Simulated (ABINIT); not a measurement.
Related calculations, starting from AlAs (F-43m).

```xyz
2
Lattice="0.0000 2.8304 2.8304 2.8304 0.0000 2.8304 2.8304 2.8304 0.0000" Properties=species:S:1:pos:R:3 pbc="T T T"
Al    0.0000    0.0000    0.0000
As    1.4152    1.4152    1.4152
```

The cell and positions come from the Crystallography Open Database and are kept as given unless a step says otherwise.

One G0W0 run on LDA (4×4×4 mesh, 261 bands, screening to 244.9 eV, Godby-Needs plasmon pole) corrected all points of the mesh. The rows give the lowest empty level at some of them and its correction, each set counted from its own valence top. Program: ABINIT 10.8.3.

```csv
k point,LDA level (eV),correction (eV)
"(0.500, 0.500, 0.000)",1.346,0.554
Γ,1.833,0.837
"(0.500, 0.250, 0.000)",2.477,0.601
"(-0.250, 0.250, 0.000)",3.314,0.653
"(-0.250, 0.500, 0.250)",4.26,0.682
```

**Question.** Fit the values against the LDA level by a straight line and predict the withheld point, (0.500, 0.000, 0.000) (LDA level = 2.006). How good is the prediction?

Least squares: the means are x = 2.646 and y = 0.665 eV; Σ(x − x̄)(y − ȳ) = 0.03457 and Σ(x − x̄)² = 5.431, so the slope is 0.006365.

correction: 0.648 +0.00636 x eV, with an r.m.s. residual of 0.096 eV. It predicts 0.661 eV; the run gave 0.668 eV, a miss of +0.007 eV, 2 % of the range of the series. The miss is well under the scatter of the fit, which is partly luck.

A rigid shift has slope zero. Here the lowest empty band is stretched by 0.6 %, and over these points the correction spans 0.28 eV. The scatter about the line shows that the correction follows the character of each state, not its energy alone.

Limits: not at the basis limit; no spin-orbit coupling; coarse k mesh.

Measured cost of this study's runs, whether or not they are used above (ABINIT, LDA, AlAs, 2 atoms, cutoff 44 Ha), all on 8 MPI ranks of Arm Neoverse V2, shared host:

| run | k-mesh | bands | screening cutoff | frequencies | wall time |
| --- | --- | --- | --- | --- | --- |
| SCF | 6×6×6 | – | – | – | 6.6 s |
| states at fixed density | 4×4×4 | 269 | – | – | 47 s |
| screening | 4×4×4 | 261 | 9 Ha | plasmon pole | 69 s |
| G0W0 self-energy | 4×4×4 | 261 | 9 Ha | plasmon pole | 4 min |

Each time is that of one step. Some steps read the files of earlier runs, which need not all be listed here.

[Paths, hosts, dates, memory and timing lines, banners, echoed tables and standing remarks are left out of the program output.]

[Logs are printed without paths, hosts, clocks, repeated set-up lines and the standing remarks that a program may print on its own settings, such as how far it seeks lower states.]

[Runs of the session that timed out or met a known fault of the program may be left out.]

[Hosts, paths, dates, database ids (printed as entryN), source tags and the programs' standing remarks are cut or masked in the printed files.]

[G0W0 gaps are taken among the corrected bands and points alone; a level outside them can change the order at an edge.]

[Where the unnamed code stands beside ABINIT at settings called matched, ABINIT's density can come from a denser mesh and the files from another edition; pairs whose starting gaps differed by over 0.03 eV were left out, so agreement reads better than it is.]
